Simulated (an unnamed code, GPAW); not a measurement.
## Optical response of a layer of HfTeSe (model structure)

A sheet has no bulk dielectric constant, so the results for HfTeSe (model structure) are given per area. The structure is a model built here, which may or may not match a known phase. The cell is first relaxed with the unnamed code.

Main program and level: GPAW 26.7.0; DFT, LDA, plane-wave PAW (GPAW data sets), scalar-relativistic, RPA, optical limit.

**1. The starting structure**

The cell holds 3 atoms: 1 Hf, 1 Te and 1 Se. Its edges and angles: a = 3.939 Å, b = 3.939 Å, c = 30.282 Å, α = 90.0°, β = 90.0°, γ = 120.0°. All S replaced by Se in a single layer of HfTeS. Vacuum lies along c. The height across the vacuum is the one that the program set for its solve, not the one typed.

**2. Relaxation**

The structure was built or cut out here, so it is relaxed before any spectrum is computed.

This step: DFT, LDA, plane-wave PAW, default files, scalar-relativistic, relaxation (unnamed code).

Input file input.yaml:

```yaml
crystal:
  lattice:
    - [3.9386064228, 5.8e-09, 0.0]
    - [-1.9693032164, 3.4109332147, 0.0]
    - [0.0, 0.0, 19.13981469]
  atoms:
    - { symbol: Hf, position: [0.3333333333, 0.6666666667, 0.48404079] }
    - { symbol: Te, position: [0.0, 0.0, 0.58467219] }
    - { symbol: Se, position: [0.6666666667, 0.3333333333, 0.41532781] }
  periodic: [true, true, false]
kpoints:
  mp_grid: { grid: [7, 7, 1] }
scf:
  occupations: { method: fermi_dirac, width: 0.05 }
hamiltonian:
  xc: lda
output:
  forces: true
  stress: true
  write_density: true
  write_potential: true
  elf: true
  volumetric_format: npy
relax:
  f_tol: 0.02
  max_steps: 50
  cell: {}
```

The run is started by

```sh
dft run input.yaml --threads 1 --pin off --max-ram 4096MiB --backend cpu --events-out ev --progress --plain --runs-dir out
```

Numbers of over 12 decimals in the logs are rounded to 6 here.

The program printed:

```text
Warning: crystal.periodic: the lattice vector that does not repeat stood 0.000° off the slab's normal, 19.140 Å along it as the deck builds it. The run solves the slab on a vector along the normal, 30.282 Å long, with every atom where it was (on the deck's vector they left 15.90 Å outside them, and the widest stretch free of ions among them is 1.93 Å). A fractional position that the run reports is one of the run's ce [...]
crystal.periodic: the lattice vector that does not repeat stood 0.000° off the slab's normal, 19.140 Å along it as the deck builds it. The run solves the slab on a vector along the normal, 30.282 Å long, with every atom where it was (on the deck's vector they left 15.90 Å outside them, and the widest stretch free of ions among them is 1.93 Å). A fractional position that the run reports is one of the run's cell, which [...]
Engine: dft, aarch64-unknown-linux-gnu
Pseudopotentials: kind: paw
Pseudopotential: Hf, paw, valence charge 26, recommended cutoff 420 eV (normal), Hf.paw
Pseudopotential: Te, paw, valence charge 16, recommended cutoff 420 eV (normal), Te.paw
Pseudopotential: Se, paw, valence charge 16, recommended cutoff 420 eV (normal), Se.paw
Functional definition: SPW92
  exchange = slater_x
  correlation = pw_c
Crystal: 3 atoms, lattice volume = 406.824 Å³
Basis set: ecut = 420 eV, 8057 PW (Γ)
Bands: 35, of which v1, the nominal top of the filled ones, is band 29 counted from 1 (28 counted from 0)
Symmetry: 6 space group operations
Space group: P3m1 (ITA 156), of the structure as read, at distance tolerance 7.4e-5 Å
k-points: 8 of 49 (time reversal used)
Non-local potential: Hf, projectors of the file, l = 0: 3, l = 1: 2, l = 2: 2, l = 3: 3
Non-local potential: Te, projectors of the file, l = 0: 2, l = 1: 2, l = 2: 2, l = 3: 2
Non-local potential: Se, projectors of the file, l = 0: 2, l = 1: 2, l = 2: 3, l = 3: 1
PAW form: soft (Blöchl's): semilocal exchange-correlation on the pseudo side does not see the compensation charge
PAW frozen core: Hf, regenerated for the run's functional, and the local potential with it (the file was generated under x = pbe(κ = 0.804, μ = 0.219515), c = pbe(β = 0.066725))
PAW frozen core: Te, regenerated for the run's functional, and the local potential with it (the file was generated under x = pbe(κ = 0.804, μ = 0.219515), c = pbe(β = 0.066725))
PAW frozen core: Se, regenerated for the run's functional, and the local potential with it (the file was generated under x = pbe(κ = 0.804, μ = 0.219515), c = pbe(β = 0.066725))
PAW one-centre angular grid: Hf, 590 points (default); XC on 64 Gauss nodes
PAW one-centre angular grid: Te, 590 points (default); XC on 64 Gauss nodes
PAW one-centre angular grid: Se, 590 points (default); XC on 64 Gauss nodes
Initial density: superposition of atomic densities (neutral atoms: chi_scale 0, normalization atom), corrected by the library's trained network
Initial wavefunctions: pseudopotential atomic-orbital guess
Functional: x = slater, c = lda
SCF iter   1: F=—  HF=-27690.118678 eV  |F-HF|=—  |Δ(HF+E_count)|=         —  Δρ=2.64e-3  dr2=7.77e-2  ethr=1.77e-3  ⟨swp⟩=13.2  Hψ=1632  notcnv=0  defer=1
preconditioner: auto → LDOS  [insulator: Δε(μ)=0.671 eV  Ē_g=11.745 eV  σ=0.050 eV  W_gap=0.76  n_scr=60 (ndim 8)  ℏωp=10.1 eV  f_vac=0.772  D(μ)=1.26/eV (n_scr^D=6)  ε∞_Penn≈1.7  β→1.0]
SCF iter   2: F=—  HF=-27690.110537 eV  |F-HF|=—  |Δ(HF+E_count)|=   8.14e-3  Δρ=1.06e-3  dr2=7.65e-3  ethr=1.34e-4  ⟨swp⟩=4.0  Hψ=714  notcnv=0  defer=5
SCF iter   3: F=—  HF=-27690.109413 eV  |F-HF|=—  |Δ(HF+E_count)|=   1.12e-3  Δρ=5.49e-4  dr2=2.13e-3  ethr=1.32e-5  ⟨swp⟩=3.0  Hψ=633  notcnv=0  defer=5
SCF iter   4: F=—  HF=-27690.108314 eV  |F-HF|=—  |Δ(HF+E_count)|=   1.10e-3  Δρ=1.25e-4  dr2=1.84e-4  ethr=3.67e-6  ⟨swp⟩=2.9  Hψ=626  notcnv=0  defer=5
SCF iter   5: F=—  HF=-27690.108276 eV  |F-HF|=—  |Δ(HF+E_count)|=   3.81e-5  Δρ=4.13e-5  dr2=1.20e-5  ethr=3.18e-7  ⟨swp⟩=3.0  Hψ=537  notcnv=0  defer=5
SCF iter   6: F=—  HF=-27690.108349 eV  |F-HF|=—  |Δ(HF+E_count)|=   7.24e-5  Δρ=1.46e-5  dr2=2.93e-6  ethr=2.08e-8  ⟨swp⟩=3.0  Hψ=566  notcnv=0  defer=5
SCF iter   7: F=—  HF=-27690.108350 eV  |F-HF|=—  |Δ(HF+E_count)|=   8.73e-7  Δρ=4.86e-6  dr2=1.98e-7  ethr=5.05e-9  ⟨swp⟩=3.0  Hψ=469  notcnv=0  defer=5
SCF iter   8: F=-27690.108350 eV  HF=-27690.108350 eV  |F-HF|=1.60e-8  |Δ(HF+E_count)|=   1.43e-7  Δρ=1.57e-6  dr2=1.06e-8  ethr=1.72e-10  ⟨swp⟩=14.1  Hψ=2426  notcnv=0
SCF 1 converged in 8 iterations: F = -27690.108350 eV  dr2 = 1.06e-8
  greatest PAW one-centre occupation: 1.000 electrons in one spin orbital (limit 2), on the Se atom at site 2 (counted from 0), in its partial waves of l = 2
relax step   1: F+E_penalty+E_count = -27690.10834969 eV  Δ(F+E_penalty+E_count) = +0.000e0 eV  max|allowed force component| = 1.273e0 eV/Å  Δτ_max = 0.0000 Å  P = -3.618 N/m  Ω = 406.824 Å³  fix = [c, alpha, beta]  reactions: c +0.000 N/m  (8 SCF iters, dr2 threshold 1.00e-7 eV, accepted)
Crystal: 3 atoms, lattice volume = 380.105 Å³
Basis set: ecut = 420 eV, 7457 PW (Γ)
Initial density: handed on by an earlier stage of this run
Initial wavefunctions: those handed on with the density
iter 1 solved again at ethr=6.05e-4 eV; its pass at ethr=3.10e-3 eV (dr2=3.51e-1 eV) is discarded
SCF iter   1: F=—  HF=-27690.257459 eV  |F-HF|=—  |Δ(HF+E_count)|=         —  Δρ=3.98e-3  dr2=3.50e-1  ethr=6.05e-4  ⟨swp⟩=2.1  Hψ=1898  notcnv=0
preconditioner: auto → LDOS  [insulator: Δε(μ)=0.663 eV  Ē_g=11.948 eV  σ=0.050 eV  W_gap=0.69  n_scr=48 (ndim 8)  ℏωp=10.4 eV  f_vac=0.773  D(μ)=1.16/eV (n_scr^D=6)  ε∞_Penn≈1.8  β→1.0]
SCF iter   2: F=—  HF=-27690.240096 eV  |F-HF|=—  |Δ(HF+E_count)|=   1.74e-2  Δρ=2.49e-3  dr2=1.70e-1  ethr=6.03e-4  ⟨swp⟩=5.1  Hψ=583  notcnv=0  defer=2
SCF iter   3: F=—  HF=-27690.217590 eV  |F-HF|=—  |Δ(HF+E_count)|=   2.25e-2  Δρ=4.90e-4  dr2=1.46e-3  ethr=2.93e-4  ⟨swp⟩=4.0  Hψ=476  notcnv=0  defer=8
SCF iter   4: F=—  HF=-27690.218439 eV  |F-HF|=—  |Δ(HF+E_count)|=   8.49e-4  Δρ=2.23e-4  dr2=3.37e-4  ethr=2.51e-6  ⟨swp⟩=3.2  Hψ=559  notcnv=0  defer=8
SCF iter   5: F=—  HF=-27690.218359 eV  |F-HF|=—  |Δ(HF+E_count)|=   7.97e-5  Δρ=8.96e-5  dr2=2.03e-5  ethr=5.80e-7  ⟨swp⟩=3.0  Hψ=515  notcnv=0  defer=8
SCF iter   6: F=—  HF=-27690.218434 eV  |F-HF|=—  |Δ(HF+E_count)|=   7.45e-5  Δρ=3.57e-5  dr2=4.02e-6  ethr=3.50e-8  ⟨swp⟩=3.0  Hψ=629  notcnv=0  defer=8
SCF iter   7: F=—  HF=-27690.218431 eV  |F-HF|=—  |Δ(HF+E_count)|=   2.46e-6  Δρ=1.29e-5  dr2=4.66e-7  ethr=6.94e-9  ⟨swp⟩=3.0  Hψ=634  notcnv=0  defer=8
[...]
SCF iter   2: F=—  HF=-27690.319177 eV  |F-HF|=—  |Δ(HF+E_count)|=   8.05e-4  Δρ=1.41e-3  dr2=5.38e-2  ethr=6.82e-5  ⟨swp⟩=3.9  Hψ=564  notcnv=0
SCF iter   3: F=—  HF=-27690.313076 eV  |F-HF|=—  |Δ(HF+E_count)|=   6.10e-3  Δρ=3.52e-4  dr2=3.42e-3  ethr=6.82e-5  ⟨swp⟩=3.5  Hψ=429  notcnv=0
SCF iter   4: F=—  HF=-27690.312809 eV  |F-HF|=—  |Δ(HF+E_count)|=   2.67e-4  Δρ=1.20e-4  dr2=1.43e-4  ethr=5.90e-6  ⟨swp⟩=2.1  Hψ=369  notcnv=0  defer=1
SCF iter   5: F=—  HF=-27690.312896 eV  |F-HF|=—  |Δ(HF+E_count)|=   8.70e-5  Δρ=3.45e-5  dr2=4.61e-6  ethr=2.46e-7  ⟨swp⟩=3.4  Hψ=565  notcnv=0  defer=1
SCF iter   6: F=—  HF=-27690.312899 eV  |F-HF|=—  |Δ(HF+E_count)|=   2.60e-6  Δρ=1.04e-5  dr2=4.67e-7  ethr=7.94e-9  ⟨swp⟩=3.1  Hψ=549  notcnv=0  defer=1
SCF iter   7: F=-27690.312899 eV  HF=-27690.312899 eV  |F-HF|=2.35e-8  |Δ(HF+E_count)|=   2.82e-7  Δρ=3.80e-6  dr2=6.90e-8  ethr=5.17e-10  ⟨swp⟩=15.4  Hψ=2764  notcnv=0
SCF 3 converged in 7 iterations: F = -27690.312899 eV  dr2 = 6.90e-8
  Residual-converged pass: ⟨swp⟩=1.0  Hψ=312  notcnv=0  max |occ|·‖R‖ = 7.0e-9 eV (tolerance 1.0e-8 eV)  dr2=6.90e-8  dr2_onsite=1.69e-8  max |Δocc| = 6.4e-13
relax step   3: F+E_penalty+E_count = -27690.31289902 eV  Δ(F+E_penalty+E_count) = -9.447e-2 eV  max|allowed force component| = 3.459e-1 eV/Å  Δτ_max = 0.1273 Å  P = -0.724 N/m  Ω = 370.940 Å³  energy of the carried Pulay correction = +1.585e-3 eV  fix = [c, alpha, beta]  reactions: c -0.000 N/m  (7 SCF iters, dr2 threshold 3.00e-7 eV, accepted)
[...]
relax step   4: F+E_penalty+E_count = -27690.32119509 eV  Δ(F+E_penalty+E_count) = -8.296e-3 eV  max|allowed force component| = 6.666e-2 eV/Å  Δτ_max = 0.0229 Å  P = -0.156 N/m  Ω = 370.129 Å³  energy of the carried Pulay correction = +1.622e-3 eV  fix = [c, alpha, beta]  reactions: c -0.000 N/m  (6 SCF iters, dr2 threshold 3.00e-7 eV, accepted)
[...]
relax step   5: F+E_penalty+E_count = -27690.32161229 eV  Δ(F+E_penalty+E_count) = -4.172e-4 eV  max|allowed force component| = 8.464e-3 eV/Å  Δτ_max = 0.0060 Å  P = +0.040 N/m  Ω = 369.733 Å³  energy of the carried Pulay correction = +1.640e-3 eV  fix = [c, alpha, beta]  reactions: c +0.000 N/m  (5 SCF iters, dr2 threshold 2.78e-7 eV, accepted)
Initial wavefunctions: pseudopotential atomic-orbital guess (no wavefunctions were taken with the density)
iter 1 solved again at ethr=2.24e-6 eV; its pass at ethr=3.10e-3 eV (dr2=1.30e-3 eV) is discarded
SCF iter   1: F=—  HF=-27690.320034 eV  |F-HF|=—  |Δ(HF+E_count)|=         —  Δρ=4.50e-5  dr2=1.04e-6  ethr=2.24e-6  ⟨swp⟩=4.8  Hψ=2644  notcnv=0
eigensolver tolerance schedule: the retry pair's looser diagonalisation over-reported the residual by 1241.89 of it (diagonalisation noise at 8.65 of the residual, at the tolerance the schedule requests for it); recorded, not acted on — ethr = c·dr2/N_el stays at c = 1.0e-1
preconditioner: auto → LDOS  [insulator: Δε(μ)=0.350 eV  Ē_g=11.884 eV  σ=0.050 eV  W_gap=0.67  n_scr=48 (ndim 8)  ℏωp=10.6 eV  f_vac=0.768  D(μ)=1.11/eV (n_scr^D=6)  ε∞_Penn≈1.8  β→1.0]
SCF iter   2: F=—  HF=-27690.320121 eV  |F-HF|=—  |Δ(HF+E_count)|=   8.70e-5  Δρ=3.05e-5  dr2=2.46e-6  ethr=1.80e-9  ⟨swp⟩=5.2  Hψ=931  notcnv=0
SCF iter   3: F=—  HF=-27690.320116 eV  |F-HF|=—  |Δ(HF+E_count)|=   4.92e-6  Δρ=1.05e-5  dr2=5.02e-7  ethr=1.80e-9  ⟨swp⟩=3.5  Hψ=621  notcnv=0
SCF iter   4: F=—  HF=-27690.320116 eV  |F-HF|=—  |Δ(HF+E_count)|=   3.54e-7  Δρ=2.17e-6  dr2=8.03e-8  ethr=8.65e-10  ⟨swp⟩=2.9  Hψ=624  notcnv=0
SCF iter   5: F=—  HF=-27690.320116 eV  |F-HF|=—  |Δ(HF+E_count)|=   1.70e-8  Δρ=4.78e-7  dr2=6.31e-10  ethr=1.39e-10  ⟨swp⟩=4.0  Hψ=648  notcnv=0
SCF iter   6: F=—  HF=-27690.320116 eV  |F-HF|=—  |Δ(HF+E_count)|=  3.67e-10  Δρ=1.59e-7  dr2=1.14e-10  ethr=1.09e-12  ⟨swp⟩=3.5  Hψ=630  notcnv=0
SCF iter   7: F=-27690.320116 eV  HF=-27690.320116 eV  |F-HF|=2.55e-11  |Δ(HF+E_count)|=  2.07e-10  Δρ=4.45e-8  dr2=5.82e-12  ethr=1.00e-12  ⟨swp⟩=12.1  Hψ=2100  notcnv=0
SCF 6 converged in 7 iterations: F = -27690.320116 eV  dr2 = 5.82e-12
relax step   6: F+E_penalty+E_count = -27690.32011605 eV  Δ(F+E_penalty+E_count) = +1.496e-3 eV  max|allowed force component| = 8.799e-3 eV/Å  Δτ_max = 0.0000 Å  P = +0.035 N/m  Ω = 369.733 Å³  fix = [c, alpha, beta]  reactions: c +0.000 N/m  stress off target by 3.49e-2 N/m on what of the cell is left free  SCF on the basis re-selected at this cell (its energy is not comparable with the rows above)  (7 SCF iters)
basis re-selected at this cell: Δ(F+E_penalty+E_count) = +1.496e-3 eV, ΔP = -0.005 N/m vs the last step (what re-selecting the basis moved, of the pressure what is left beyond the Pulay correction that the steps carried, after the strain that the cell walked since its last selection, with what the two solves' SCF thresholds leave and, on support functions, any second-order correction that the steps lacked; it is no m [...]
WARN: The output density's exchange-correlation potential varies sharply where the density is thin. Do not read a vacuum level from v_tot or v_xc, or from such a field of the output density. On a cell that repeats whose density bears no net charge and no dipole along the vacuum's axis use v_es (v_loc + v_h of the components); under efield.dipole_correction with no amplitude use v_es + v_field, which holds any externa [...]
SCF converged after 7 iterations
Free energy (F): -27690.320116 eV
Harris-Foulkes:  -27690.320116 eV  (|F-HF|=2.55e-11)
Internal energy: -27690.311962 eV  (E = F + TS)
E sigma→0 (E₀):  -27690.316039 eV
Entropy (-TS):   -0.008154 eV (-2.718 meV/atom)
Fermi energy:    -5.031195 eV
--- Per-component energies (eV) ---
  E_band       = -1704.899162
  E_kinetic    = 725.591763
  E_local      = -160094.476808  (includes V_loc(G=0)·N_el)
  E_nonlocal   = -2126.801437
  E_hartree    = 79506.705941
  E_xc         = -525.432667
  E_vxc        = -470.551257  (∫ρ·V_xc dr)
  E_paw        = -13021.809588  (= ΣΔE_a)
  E_vpaw       = 1247.927541  (= ΣTr[D̂ρ^β])
  E_aug_tail   = -0.000819  (compensation charges beyond the density's cutoff)
  E_ewald      = 67840.558388
  E_core_change = 5.353266  (= ΣΔE_core)
  E_smearing   = -0.008154  (= −TS)
  E_closure    = -0.000000  (closes the sum)
  Σ components = -27690.320116   (vs F -27690.320116, Δ=0.00e0)
--- Forces (eV/Å), atoms counted from 1 ---
  atom   1  Hf     0.00000000     0.00000000    -0.00514693
  atom   2  Te    -0.00000000    -0.00000000     0.00875370
  atom   3  Se     0.00000000     0.00000000    -0.00374229
  max |Σ_I F_I| component: 1.36e-4 eV/Å
--- 2D stress c σ (N/m, compression-positive) ---
        0.034924      -0.000000       0.000000
       -0.000000       0.034924      -0.000000
        0.000000      -0.000000       0.000000
  P = ½ c Tr σ = 0.0349 N/m
--- Band table (eV; the first three rows and the last of 8) ---
  k-point 0: bands = [... 25 lower, -7.8433, -6.8360, -4.5700, -4.5700, -4.0461, -4.0461, -3.7339, -1.4036, ... 2 higher]
  k-point 1: bands = [... 25 lower, -7.7855, -6.5408, -6.1802, -5.3467, -4.1543, -3.2322, -3.1548, -1.4791, ... 2 higher]
  k-point 2: bands = [... 25 lower, -8.1949, -7.7691, -6.4808, -5.8913, -4.7272, -2.7107, -2.6317, -1.1713, ... 2 higher]
  k-point 7: bands = [... 25 lower, -8.7098, -7.8018, -7.7066, -7.1863, -3.4422, -3.1121, -2.3812, -1.1726, ... 2 higher]
  the weakly bound empty levels are not read free of the cell's end (no_gap_told)
--- Relaxed structure (5 steps of the walk, 5 accepted, 1 SCFs on fresh bases) ---
  F+E_penalty+E_count = -27690.32011605 eV   max|allowed force component| = 8.799e-3 eV/Å   (the final SCF, on the basis selected at the relaxed cell)
  cell:  # Å, volume = 369.7334 Å³
    - [3.754772, 5.516655027794066e-9, 0]
    - [-1.877386, 3.251728, 0]
    - [0, 0, 30.282440]
  atoms:
    - { symbol: Hf, position: [0.333333, 0.666667, 0.308402] }
    - { symbol: Te, position: [0, 0, 0.369642] }
    - { symbol: Se, position: [0.666667, 0.333333, 0.259935] }
```

It took 54 s on 1 thread of Arm Neoverse V2, shared host; peak memory 0.54 GiB.

With the open boundary the program solves in a cell lengthened to 30.3 Å along the normal; volumes below are of that cell.

Relaxation path:

| step | energy less that of the first step (eV) | largest force component (eV/Å) | volume (Å³) |
| --- | --- | --- | --- |
| 1 | 0.0000 | 1.2728 | 406.82 |
| 2 | -0.1101 | 1.3398 | 380.10 |
| 3 | -0.2045 | 0.3459 | 370.94 |
| 4 | -0.2128 | 0.0667 | 370.13 |
| 5 | -0.2133 | 0.0085 | 369.73 |
| 6* | -0.2118 | 0.0088 | 369.73 |

Relaxation steps marked * repeat the geometry before them on a plane-wave basis chosen anew for their cell, so energy and pressure can jump there.

The run keeps the 6 symmetry operations that it works with, so distortions that break them were not tested.

| cell as run | before | after | change |
| --- | --- | --- | --- |
| a (Å) | 3.939 | 3.755 | -4.7 % |
| b (Å) | 3.939 | 3.755 | -4.7 % |

The atoms that moved most (Å, along periodic axes as changes of fractional coordinates times the final cell, across vacuum about the mean position):

| atom | dx | dy | dz | length |
| --- | --- | --- | --- | --- |
| Se3 | 0.000 | 0.000 | -0.078 | 0.078 |
| Hf1 | 0.000 | 0.000 | 0.075 | 0.075 |

The relaxed structure:

```cif
data_structure
_symmetry_space_group_name_H-M 'P 1'
_symmetry_Int_Tables_number 1
_cell_length_a 3.7548
_cell_length_b 3.7548
_cell_length_c 30.2824
_cell_angle_alpha 90.000
_cell_angle_beta 90.000
_cell_angle_gamma 120.000
_cell_volume 369.73
loop_
_atom_site_label
_atom_site_type_symbol
_atom_site_fract_x
_atom_site_fract_y
_atom_site_fract_z
_atom_site_occupancy
Hf1 Hf 0.33333 0.66667 0.30840 1
Te2 Te 0.00000 0.00000 0.36964 1
Se3 Se 0.66667 0.33333 0.25993 1
```

The relaxation ends with a largest force component of 0.0088 eV/Å.

(Continued in part 2 of 2.)

[Machine, clock and banner lines and Python warnings are left out of the logs.]

[Logs are printed without paths, hosts, clocks, repeated set-up lines and the standing remarks that a program may print on its own settings, such as how far it seeks lower states.]

[Hosts, paths, dates, database ids (printed as entryN), source tags and the programs' standing remarks are cut or masked in the printed files.]
